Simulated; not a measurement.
# Charge state +1 of Br_Cl in ThCl4 (I4_1/amd)

Aim: the structure, spin and electronic states of Br_Cl in ThCl4 (I4_1/amd) with charge +1. The model is a cell of 80 host atoms with 1 Cl taken out and 1 Br put in.

Program: an electronic-structure code. Level of theory: plane-wave PAW DFT, PBEsol; relaxation and single points of a defect supercell at fixed charge in a uniform background. Results are calculated unless marked as measured.

## Step 1: The starting structure

The cell holds 80 atoms: 16 Th, 63 Cl and 1 Br. Cell: a = 14.105 Å, b = 14.105 Å, c = 14.105 Å, α = 106.4°, β = 106.4°, γ = 115.8°. It derives from ThCl4 (space group I4_1/amd). Nearest the centre at fractional (0.621, 0.463, 0.657): Br53 at 0.00 Å, Th72 at 2.71 Å, Th71 at 2.89 Å, Cl59 at 3.13 Å, Cl76 at 3.16 Å, Cl55 at 3.46 Å, Cl58 at 3.46 Å, Cl54 at 3.61 Å. The cell carries charge +1.

As a file:

```xyz
80
Lattice="-8.4479 8.4479 7.4973 8.4479 -8.4479 7.4973 8.4479 8.4479 -7.4973" Properties=species:S:1:pos:R:3 pbc="T T T"
Th    0.0000    4.2239    1.8743
Th    0.0000    0.0000    0.0000
Cl    4.2239   -1.5671    3.2005
Cl    1.5671    0.0000    5.0748
Cl    2.6568    0.0000    0.5482
Cl    0.0000    1.5671    2.4225
Cl    4.2239    2.6568   -1.3261
Cl    5.7911    0.0000    0.5482
Cl    4.2239    1.5671    3.2005
Cl    2.6568    4.2239    1.3261
Th    4.2239    8.4479   -1.8743
Th    4.2239    4.2239   -3.7487
Cl    8.4479    2.6568   -0.5482
Cl    5.7911    4.2239    1.3261
Cl    6.8807    4.2239   -3.2005
Cl    4.2239    5.7911   -1.3261
Cl    8.4479    6.8807   -5.0748
Cl   10.0150    4.2239   -3.2005
Cl    8.4479    5.7911   -0.5482
Cl    6.8807    8.4479   -2.4225
Th    4.2239    0.0000    5.6230
Th    4.2239   -4.2239    3.7487
Cl    8.4479   -5.7911    6.9491
Cl    5.7911   -4.2239    8.8235
Cl    6.8807   -4.2239    4.2969
Cl    4.2239   -2.6568    6.1712
Cl    8.4479   -1.5671    2.4225
Cl   10.0150   -4.2239    4.2969
Cl    8.4479   -2.6568    6.9491
Cl    6.8807    0.0000    5.0748
Th    8.4479    4.2239    1.8743
Th    8.4479    0.0000    0.0000
Cl   12.6718   -1.5671    3.2005
Cl   10.0150    0.0000    5.0748
Cl   11.1046    0.0000    0.5482
Cl    8.4479    1.5671    2.4225
Cl   12.6718    2.6568   -1.3261
Cl   14.2389    0.0000    0.5482
Cl   12.6718    1.5671    3.2005
Cl   11.1046    4.2239    1.3261
Th   -4.2239    8.4479    5.6230
Th   -4.2239    4.2239    3.7487
Cl    0.0000    2.6568    6.9491
Cl   -2.6568    4.2239    8.8235
Cl   -1.5671    4.2239    4.2969
Cl   -4.2239    5.7911    6.1712
Cl    0.0000    6.8807    2.4225
Cl    1.5671    4.2239    4.2969
Cl    0.0000    5.7911    6.9491
Cl   -1.5671    8.4479    5.0748
Th    0.0000   12.6718    1.8743
Th    0.0000    8.4479    0.0000
Br    4.2239    6.8807    3.2005
Cl    1.5671    8.4479    5.0748
Cl    2.6568    8.4479    0.5482
Cl    0.0000   10.0150    2.4225
Cl    4.2239   11.1046   -1.3261
Cl    5.7911    8.4479    0.5482
Cl    4.2239   10.0150    3.2005
Cl    2.6568   12.6718    1.3261
Th    0.0000    4.2239    9.3717
Th    0.0000    0.0000    7.4973
Cl    4.2239   -1.5671   10.6978
Cl    1.5671    0.0000   12.5721
Cl    2.6568    0.0000    8.0455
Cl    0.0000    1.5671    9.9199
Cl    4.2239    2.6568    6.1712
Cl    5.7911    0.0000    8.0455
Cl    4.2239    1.5671   10.6978
Cl    2.6568    4.2239    8.8235
Th    4.2239    8.4479    5.6230
Th    4.2239    4.2239    3.7487
Cl    8.4479    2.6568    6.9491
Cl    5.7911    4.2239    8.8235
Cl    6.8807    4.2239    4.2969
Cl    4.2239    5.7911    6.1712
Cl    8.4479    6.8807    2.4225
Cl   10.0150    4.2239    4.2969
Cl    8.4479    5.7911    6.9491
Cl    6.8807    8.4479    5.0748
```

Screening for the image-charge correction: ε∞ = (4.05, 4.05, 3.65), ε0 = (11.69, 11.69, 6.61), from a response run on this crystal (DFPT, PBEsol) at that run's own cell.

The cell's shortest repeat is 14.1 Å.

The total moment is held at 1 μB.

## Step 2: Geometry, PBEsol

Each atom starts 0.05 Å or so off its site in a random direction: a symmetric start keeps its symmetry, and would miss off-centre moves and Jahn–Teller distortions. Forces are taken at the zone centre alone. The cell holds 1 electron fewer than the neutral one, with a uniform background that keeps it neutral on the whole. The electron count is odd, so at least one spin is unpaired; this run locks the moment at 1 μB.

Contents of qp1_M1.relax/input.yaml:

```yaml
crystal:
  lattice:
    - [-4.22392626, 4.22392626, 3.74866518]
    - [4.22392626, -4.22392626, 3.74866518]
    - [4.22392626, 4.22392626, -3.74866518]
  atoms:
    - { symbol: Th, position: [0.75, 0.25, 0.5] }
    - { symbol: Th, position: [0.0, 0.0, 0.0] }
    - { symbol: Cl, position: [0.241373, 0.92688, 0.314493] }
    - { symbol: Cl, position: [0.67688, 0.862387, 0.185507] }
    - { symbol: Cl, position: [0.07312, 0.387613, 0.314493] }
    - { symbol: Cl, position: [0.508627, 0.32312, 0.185507] }
    - { symbol: Cl, position: [0.137613, 0.32312, 0.814493] }
    - { symbol: Cl, position: [0.07312, 0.758627, 0.685507] }
    - { symbol: Cl, position: [0.612387, 0.92688, 0.685507] }
    - { symbol: Cl, position: [0.67688, 0.491373, 0.814493] }
  supercell: [2, 2, 2]
  defects: [{ substitution: { at: 52, symbol: Br } }]
total_charge: 1
basis:
  ecutwfc: 420
  xc_grid: 2
hamiltonian:
  xc: pbesol
  pseudopotentials: { kind: paw, paw: { folder: soft_1 }, xc_functional: pbe }
kpoints:
  mp_grid: { grid: [1, 1, 1] }
magnetization:
  spin_polarized: true
  initial_magnetization: 1
  spin_locking: { lock_magnetization: hard }
scf:
  occupations: { method: fixed }
  max_iter: 100
output:
  forces: true
  charged_corrections:
    epsilon: [4.05, 4.05, 3.65]
    static_epsilon: [11.69, 11.69, 6.61]
    defect_position: [0.620686, 0.46344, 0.657247]
relax:
  f_tol: 0.02
  max_steps: 60
  random_displacement: { amplitude: 0.05, seed: 7954 }
checkpoint:
  write: "../qp1_M1.relax.run"
  compress: false
  write_wavefunctions: true
  write_every: 100000
```

On the command line:

```sh
$ dft run input.yaml --threads 8 --pin off --max-ram 17899MiB --backend cpu --events-out ev --progress --plain --runs-dir out
```

Numbers of over 12 decimals in the logs are rounded to 6 here.

What it wrote:

```text
[... repeated set-up lines and file paths are left out, and long positions are rounded to six places ...]
Engine: dft, aarch64-unknown-linux-gnu
Pseudopotentials: kind: paw
Pseudopotential: Th, paw, valence charge 12, recommended cutoff 420 eV (normal), soft_1/Th.paw
Pseudopotential: Cl, paw, valence charge 7, recommended cutoff 420 eV (normal), soft_1/Cl.paw
Pseudopotential: Br, paw, valence charge 7, recommended cutoff 420 eV (normal), soft_1/Br.paw
Functional definition: PBEsol
  exchange = pbesol_x
  correlation = pbesol_c
Crystal: 80 atoms, lattice volume = 2140.224 Å³
Basis set: ecut = 420 eV, 41909 PW (Γ), exchange–correlation on 192×192×192 points (8 copies of the dense FFT grid, shifted against one another)
Bands: 400, of which v1, the nominal top of the filled ones, is band 320 counted from 1 (319 counted from 0)
Symmetry: 1 space group operations
k-points: 1
Non-local potential: Th, projectors of the file, l = 0: 3, l = 1: 2, l = 2: 2, l = 3: 3
Non-local potential: Cl, projectors of the file, l = 0: 2, l = 1: 2, l = 2: 1
Non-local potential: Br, projectors of the file, l = 0: 2, l = 1: 2, l = 2: 2
PAW form: soft (Blöchl's): semilocal exchange-correlation on the pseudo side does not see the compensation charge
PAW frozen core: Th, regenerated for the run's functional, and the local potential with it (the file was generated under x = pbe(κ = 0.804, μ = 0.219515), c = pbe(β = 0.066725))
PAW frozen core: Cl, regenerated for the run's functional, and the local potential with it (the file was generated under x = pbe(κ = 0.804, μ = 0.219515), c = pbe(β = 0.066725))
PAW frozen core: Br, regenerated for the run's functional, and the local potential with it (the file was generated under x = pbe(κ = 0.804, μ = 0.219515), c = pbe(β = 0.066725))
PAW one-centre angular grid: Th, 590 points (default); XC on 64 Gauss nodes
PAW one-centre angular grid: Cl, 110 points (default); XC on 64 Gauss nodes
PAW one-centre angular grid: Br, 110 points (default); XC on 64 Gauss nodes
Initial density: superposition of atomic densities (chi_scale 0.1, normalization cell, long waves kept (reshape's long-wave potential 0.02 eV rms))
Starting moments: Σ|m| = 1 μB on 80 of 80 sites
Initial wavefunctions: pseudopotential atomic-orbital guess
Functional: x = pbesol(κ = 0.804, μ = 0.123457), c = pbesol(β = 0.046)
SCF iter   1: F=—  HF=-278752.934444 eV  |F-HF|=—  |Δ(HF+E_count)|=         —  Δρ=2.15e-2 (↑2.12e-2 ↓2.15e-2)  dr2=1.22e2  dr2_m=6.14e-3  M=1.000 μB ∫|m|=1.039 μB  β_m=0.30  ethr=3.10e-3  ⟨swp⟩=4.0  Hψ=2726  notcnv=0  defer=69
preconditioner: auto → Resta (q_TF=auto, 2.230 Å⁻¹)  ε∞=5.7  [insulator: Δε(μ)=0.304 eV  Ē_g=9.082 eV  n_scr=364 (ndim 8)  ℏωp=19.8 eV  f_vac=0.013  ε∞_Penn≈5.7]
spin=Collinear: Resta preconditioning applied to the charge; magnetization (m = ρ↑ − ρ↓) channel mixes plain (no charge-response kernel on spin).
SCF iter   2: F=—  HF=-278735.204603 eV  |F-HF|=—  |Δ(HF+E_count)|=    1.77e1  Δρ=1.02e-2 (↑1.01e-2 ↓1.02e-2)  dr2=2.36e1  dr2_m=3.58e-3  M=1.000 μB ∫|m|=1.047 μB  β_m=0.40  ethr=3.10e-3  ⟨swp⟩=4.0  Hψ=1981  notcnv=0  defer=135
SCF iter   3: F=—  HF=-278730.502656 eV  |F-HF|=—  |Δ(HF+E_count)|=    4.70e0  Δρ=4.50e-3 (↑4.50e-3 ↓4.50e-3)  dr2=3.55e0  dr2_m=8.99e-4  M=1.000 μB ∫|m|=1.079 μB  β_m=0.55  ethr=3.10e-3  ⟨swp⟩=3.5  Hψ=1544  notcnv=0  defer=143
SCF iter   4: F=—  HF=-278729.789984 eV  |F-HF|=—  |Δ(HF+E_count)|=   7.13e-1  Δρ=1.39e-3 (↑1.39e-3 ↓1.38e-3)  dr2=2.33e-1  dr2_m=3.45e-5  M=1.000 μB ∫|m|=1.109 μB  β_m=0.71  ethr=5.56e-4  ⟨swp⟩=3.5  Hψ=1263  notcnv=0  defer=154
SCF iter   5: F=—  HF=-278729.829557 eV  |F-HF|=—  |Δ(HF+E_count)|=   3.96e-2  Δρ=3.61e-4 (↑3.52e-4 ↓3.61e-4)  dr2=1.74e-2  dr2_m=1.61e-5  M=1.000 μB ∫|m|=1.118 μB  β_m=0.86  ethr=3.65e-5  ⟨swp⟩=3.5  Hψ=1081  notcnv=0  defer=157
SCF iter   6: F=—  HF=-278729.850560 eV  |F-HF|=—  |Δ(HF+E_count)|=   2.10e-2  Δρ=1.53e-4 (↑1.33e-4 ↓1.53e-4)  dr2=2.84e-3  dr2_m=1.91e-5  M=1.000 μB ∫|m|=1.120 μB  β_m=0.88  ethr=2.72e-6  ⟨swp⟩=3.5  Hψ=1203  notcnv=0  defer=157
SCF iter   7: F=—  HF=-278729.852803 eV  |F-HF|=—  |Δ(HF+E_count)|=   2.24e-3  Δρ=6.14e-5 (↑5.61e-5 ↓6.14e-5)  dr2=5.85e-4  dr2_m=1.86e-6  M=1.000 μB ∫|m|=1.119 μB  β_m=0.93  ethr=4.44e-7  ⟨swp⟩=2.0  Hψ=1188  notcnv=0  defer=157
SCF iter   8: F=—  HF=-278729.852979 eV  |F-HF|=—  |Δ(HF+E_count)|=   1.75e-4  Δρ=2.12e-5 (↑1.60e-5 ↓2.12e-5)  dr2=6.25e-5  dr2_m=6.49e-7  M=1.000 μB ∫|m|=1.119 μB  β_m=0.91  ethr=9.16e-8  ⟨swp⟩=2.0  Hψ=1067  notcnv=0  defer=157
SCF iter   9: F=-278729.852988 eV  HF=-278729.852991 eV  |F-HF|=2.20e-6  |Δ(HF+E_count)|=   1.21e-5  Δρ=7.35e-6 (↑5.94e-6 ↓7.35e-6)  dr2=5.94e-6  dr2_m=5.18e-8  M=1.000 μB ∫|m|=1.119 μB  ethr=1.56e-9  ⟨swp⟩=4.0  Hψ=2465  notcnv=0
SCF 1 converged in 9 iterations: F = -278729.852988 eV  dr2 = 5.94e-6
  greatest PAW one-centre occupation: 0.980 electrons in one spin orbital (limit 2), on the Th atom at site 51 (counted from 0), in its partial waves of l = 0
relax step   1: F+E_penalty+E_count = -278729.85298849 eV  Δ(F+E_penalty+E_count) = +0.000e0 eV  max|allowed force component| = 1.302e0 eV/Å  Δτ_max = 0.0000 Å  (9 SCF iters, dr2 threshold 1.00e-5 eV, accepted)
[... the SCF cycles and remarks between the steps are left out from here to the last step ...]
relax step   2: F+E_penalty+E_count = -278730.09792829 eV  Δ(F+E_penalty+E_count) = -2.449e-1 eV  max|allowed force component| = 8.023e-1 eV/Å  Δτ_max = 0.1930 Å  (7 SCF iters, dr2 threshold 1.00e-4 eV, accepted)
relax step   3: F+E_penalty+E_count = -278730.45027120 eV  Δ(F+E_penalty+E_count) = -3.523e-1 eV  max|allowed force component| = 2.949e-1 eV/Å  Δτ_max = 0.1521 Å  (7 SCF iters, dr2 threshold 4.02e-5 eV, accepted)
relax step   4: F+E_penalty+E_count = -278730.51356096 eV  Δ(F+E_penalty+E_count) = -6.329e-2 eV  max|allowed force component| = 5.582e-2 eV/Å  Δτ_max = 0.0910 Å  (7 SCF iters, dr2 threshold 1.18e-5 eV, accepted)
SCF iter   1: F=—  HF=-278730.515813 eV  |F-HF|=—  |Δ(HF+E_count)|=         —  Δρ=1.46e-4 (↑1.43e-4 ↓1.46e-4)  dr2=1.76e-3  dr2_m=5.04e-6  M=1.000 μB ∫|m|=1.114 μB  β_m=0.30  ethr=3.87e-6  ⟨swp⟩=7.0  Hψ=1729  notcnv=0  defer=156
SCF iter   2: F=—  HF=-278730.515617 eV  |F-HF|=—  |Δ(HF+E_count)|=   1.97e-4  Δρ=1.02e-4 (↑9.99e-5 ↓1.02e-4)  dr2=8.12e-4  dr2_m=2.87e-6  M=1.000 μB ∫|m|=1.114 μB  β_m=0.62  ethr=2.75e-7  ⟨swp⟩=3.0  Hψ=1240  notcnv=0  defer=154
SCF iter   3: F=—  HF=-278730.515499 eV  |F-HF|=—  |Δ(HF+E_count)|=   1.18e-4  Δρ=1.74e-5 (↑1.70e-5 ↓1.74e-5)  dr2=2.67e-5  dr2_m=1.19e-7  M=1.000 μB ∫|m|=1.114 μB  β_m=0.76  ethr=1.27e-7  ⟨swp⟩=3.0  Hψ=1277  notcnv=0  defer=147
SCF iter   4: F=—  HF=-278730.515252 eV  |F-HF|=—  |Δ(HF+E_count)|=   2.47e-4  Δρ=5.08e-6 (↑5.08e-6 ↓5.01e-6)  dr2=3.22e-6  dr2_m=6.82e-9  M=1.000 μB ∫|m|=1.114 μB  β_m=0.78  ethr=4.18e-9  ⟨swp⟩=2.0  Hψ=1277  notcnv=0  defer=144
SCF iter   5: F=—  HF=-278730.515252 eV  |F-HF|=—  |Δ(HF+E_count)|=   4.52e-7  Δρ=1.63e-6 (↑1.56e-6 ↓1.63e-6)  dr2=2.96e-7  dr2_m=1.12e-9  M=1.000 μB ∫|m|=1.114 μB  β_m=0.89  ethr=5.03e-10  ⟨swp⟩=2.0  Hψ=1050  notcnv=0  defer=144
SCF iter   6: F=—  HF=-278730.515252 eV  |F-HF|=—  |Δ(HF+E_count)|=   1.68e-7  Δρ=1.39e-6 (↑5.79e-7 ↓1.39e-6)  dr2=1.83e-7  dr2_m=6.59e-9  M=1.000 μB ∫|m|=1.114 μB  β_m=0.81  ethr=1.56e-11  ⟨swp⟩=4.5  Hψ=2524  notcnv=0
iter 7 did not close the SCF: its close was put off for a magnetic moment that had not settled (scf_convergence_deferred on its scf_iter line)
SCF iter   7: F=-278730.515252 eV  HF=-278730.515252 eV  |F-HF|=4.90e-8  |Δ(HF+E_count)|=   8.15e-9  Δρ=8.89e-7 (↑2.81e-7 ↓8.89e-7)  dr2=7.26e-8  dr2_m=3.02e-9  M=1.000 μB ∫|m|=1.114 μB  β_m=0.71  ethr=1.56e-11  ⟨swp⟩=2.0  Hψ=2466  notcnv=0
SCF iter   8: F=-278730.515252 eV  HF=-278730.515252 eV  |F-HF|=2.15e-9  |Δ(HF+E_count)|=  2.33e-10  Δρ=1.51e-7 (↑1.34e-7 ↓1.51e-7)  dr2=3.36e-9  dr2_m=1.64e-11  M=1.000 μB ∫|m|=1.114 μB  ethr=1.14e-11  ⟨swp⟩=2.0  Hψ=1892  notcnv=0
SCF 5 converged in 8 iterations: F = -278730.515252 eV  dr2 = 3.36e-9
relax step   5: F+E_penalty+E_count = -278730.51525222 eV  Δ(F+E_penalty+E_count) = -1.691e-3 eV  max|allowed force component| = 1.336e-2 eV/Å  Δτ_max = 0.0120 Å  (8 SCF iters, accepted)
NSCF: frozen V_eff on 1 k-points
the band table was solved once a step of the walk had ended and its energy, with any forces and stress, was formed, with the checks that follow a solve (3796 applications of the Hamiltonian). They found nothing against the state; [...]
SCF converged after 8 iterations
Stability checked in part: among states of this total moment the steps that led to this state did not find it unstable. No probe was made; neither looks for a lower state of another moment (fixed_total_moment; see scf.lower_state_search)
Magnetization: 1.0000 μB (320.0000 up, 319.0000 down)
Absolute magnetization: 1.1135 μB (∫|ρ↑−ρ↓|, with the PAW one-centre terms)
Spin contamination: 0.0003 ħ² per cell (⟨S²⟩ above its minimum at these occupations)
Per-site moments (μB) at R_I (Å): [(-0.000740848, 1.117311), (-0.00071468, 1.116770), (0.00918175, 1.110328), [... 77 left out ...]
Free energy (F): -278730.515252 eV
Harris-Foulkes:  -278730.515252 eV  (|F-HF|=2.15e-9)
Internal energy: -278730.515252 eV  (E = F + TS)
E sigma→0 (E₀):  -278730.515252 eV
Fermi energy:    4.188345 (↑ 4.188345, ↓ 4.039208) eV
--- Per-component energies (eV) ---
  E_band       = -2469.771202
  E_kinetic    = 13286.318288
  E_local      = -24478.052983  (includes V_loc(G=0)·N_el)
  E_nonlocal   = 4455.338727
  E_hartree    = 7755.973740
  E_xc         = -16380.670987
  E_vxc        = -10262.000639  (∫ρ·V_xc dr)
  E_paw        = -229456.697710  (= ΣΔE_a)
  E_vpaw       = -983.329187  (= ΣTr[D̂ρ^β])
  E_aug_tail   = 0.006937  (compensation charges beyond the density's cutoff)
  E_ewald      = -33919.958473
  E_core_change = 7.227208  (= ΣΔE_core)
  E_smearing   = -0.000000  (= −TS)
  E_closure    = 0.000000  (closes the sum)
  E_deformation_potential = 12.260884  (in the stress; not in F)
  Σ components = -278730.515252   (vs F -278730.515252, Δ=0.00e0)
--- Forces (eV/Å), atoms counted from 1 ---
  atom   1  Th     0.00159275    -0.01060713     0.00347740
  atom   2  Th     0.00660772    -0.01098316    -0.00276318
  [... 7 atoms left out ...]
  atom  10  Cl    -0.00312270    -0.00020876     0.00166469
  [... 42 atoms left out ...]
  atom  53  Br    -0.00022340     0.00217179    -0.00100146
  atom  54  Cl     0.00028544     0.00026335    -0.00226014
  atom  55  Cl    -0.00122229    -0.00066031     0.00196843
  [... 2 atoms left out ...]
  atom  58  Cl     0.00277693    -0.00167033     0.00013144
  atom  59  Cl     0.00215650    -0.00417593     0.00165462
  [... 11 atoms left out ...]
  atom  71  Th     0.00424701     0.00160354    -0.00222480
  atom  72  Th     0.00598516    -0.00113570    -0.00213361
  [... 3 atoms left out ...]
  atom  76  Cl     0.00049600    -0.00467125     0.00076978
  [... 3 atoms left out ...]
  atom  80  Cl    -0.00127595     0.00010105    -0.00144590
  max |Σ_I F_I| component: 1.12e-5 eV/Å
--- Charged-cell corrections in eV (Makov–Payne, q = +1.000 e, ε = [11.690, 11.690, 6.610]) ---
  F (periodic)     = -278730.515252  (uncorrected; the corrections below are reported, never added to it)
  E_corr1          = +0.166913  (monopole, q²α_M/2ε̄L, of the cell on which ε is isotropic)
  F Makov-Payne    = -278730.348339  (F + E_corr1; no measured alignment; for a localised charge, not one spread in a band: unchecked)
  no potential alignment in this run, which stands beside a crystal: run the host's input off dft write-host-input, and read the two finished runs by dft place-levels (neither reads a slab, a wire or a sheet, whose cell leaves a vacuum)
--- Band table (eV) ---
  k-point 0 ↑: bands = ["-33.8468", "-33.8450", "-33.8434", "-33.8406", [... 392 left out ...] "8.3975", "8.4117", "8.4291", "8.4322"]
  k-point 0 ↓: bands = ["-33.8468", "-33.8453", "-33.8438", "-33.8409", [... 392 left out ...] "8.3975", "8.4120", "8.4297", "8.4325"]
--- Relaxed structure (5 steps of the walk, 5 accepted, 0 SCFs on fresh bases) ---
  F+E_penalty+E_count = -278730.51525222 eV   max|allowed force component| = 1.336e-2 eV/Å
  atoms:
    - { symbol: Th, position: [0.374822, 0.125345, 0.249543] }
    - { symbol: Th, position: [0.000280, 0.001109, 0.000472] }
    [... 7 atoms left out ...]
    - { symbol: Cl, position: [0.331387, 0.245121, 0.401102] }
    [... 42 atoms left out ...]
    - { symbol: Br, position: [0.613460, 0.456120, 0.659292] }
    - { symbol: Cl, position: [0.839897, 0.433358, 0.593356] }
    - { symbol: Cl, position: [0.535999, 0.193834, 0.658032] }
    [... 2 atoms left out ...]
    - { symbol: Cl, position: [0.537822, 0.378839, 0.844688] }
    - { symbol: Cl, position: [0.809801, 0.464702, 0.842795] }
    [... 11 atoms left out ...]
    - { symbol: Th, position: [0.882319, 0.629041, 0.753494] }
    - { symbol: Th, position: [0.491287, 0.498432, 0.493325] }
    [... 3 atoms left out ...]
    - { symbol: Cl, position: [0.749120, 0.655733, 0.593724] }
    [... 3 atoms left out ...]
    - { symbol: Cl, position: [0.841019, 0.746671, 0.907963] }
```

Run time: 91 s. Hardware: 8 threads of Arm Neoverse V2, shared host; peak memory 4.7 GiB; 12 min of CPU time.

Step by step:

| step | energy less that of the first step (eV) | largest force component (eV/Å) |
| --- | --- | --- |
| 1 | 0.0000 | 1.3018 |
| 2 | -0.2449 | 0.8023 |
| 3 | -0.5973 | 0.2949 |
| 4 | -0.6606 | 0.0558 |
| 5 | -0.6623 | 0.0134 |

The atoms that moved most (Å, from the sites as typed, ahead of the random displacement, the mean shift of all atoms taken out):

| atom | dx | dy | dz | length |
| --- | --- | --- | --- | --- |
| Br53 | 0.011 | 0.021 | -0.128 | 0.130 |
| Th72 | -0.001 | -0.114 | -0.030 | 0.118 |
| Cl10 | -0.002 | -0.104 | -0.014 | 0.105 |
| Cl14 | 0.003 | -0.103 | -0.015 | 0.104 |
| Cl76 | -0.002 | 0.017 | -0.093 | 0.095 |
| Cl9 | 0.016 | -0.083 | -0.005 | 0.085 |
| Th71 | -0.003 | 0.060 | 0.056 | 0.082 |
| Cl70 | 0.003 | 0.054 | -0.008 | 0.055 |

The largest force component ends at 0.0134 eV/Å, within the tolerance of 0.02 eV/Å. The energy fell by 0.66 eV, counted from the randomly displaced start.

Neighbours of Br53 at the end:

| atom | distance (Å) |
| --- | --- |
| Th72 | 2.865 |
| Th71 | 3.061 |
| Cl59 | 3.141 |
| Cl76 | 3.198 |
| Cl55 | 3.364 |
| Cl58 | 3.367 |
| Cl14 | 3.643 |
| Cl10 | 3.652 |
| Cl80 | 3.671 |
| Cl54 | 3.684 |

(Part 1 of 2 ends here.)

[Logs are printed without paths, hosts, clocks, repeated set-up lines and the standing remarks that a program may print on its own settings, such as how far it seeks lower states.]

[Hosts, paths, dates, database ids (printed as entryN), source tags and the programs' standing remarks are cut or masked in the printed files.]

[A defect's name tells the site on which it was built; relaxed atoms can leave that site.]

[For some hosts the program warned that the k-mesh of the response run may be too coarse for force constants and the static dielectric constant; such warnings are not shown here.]
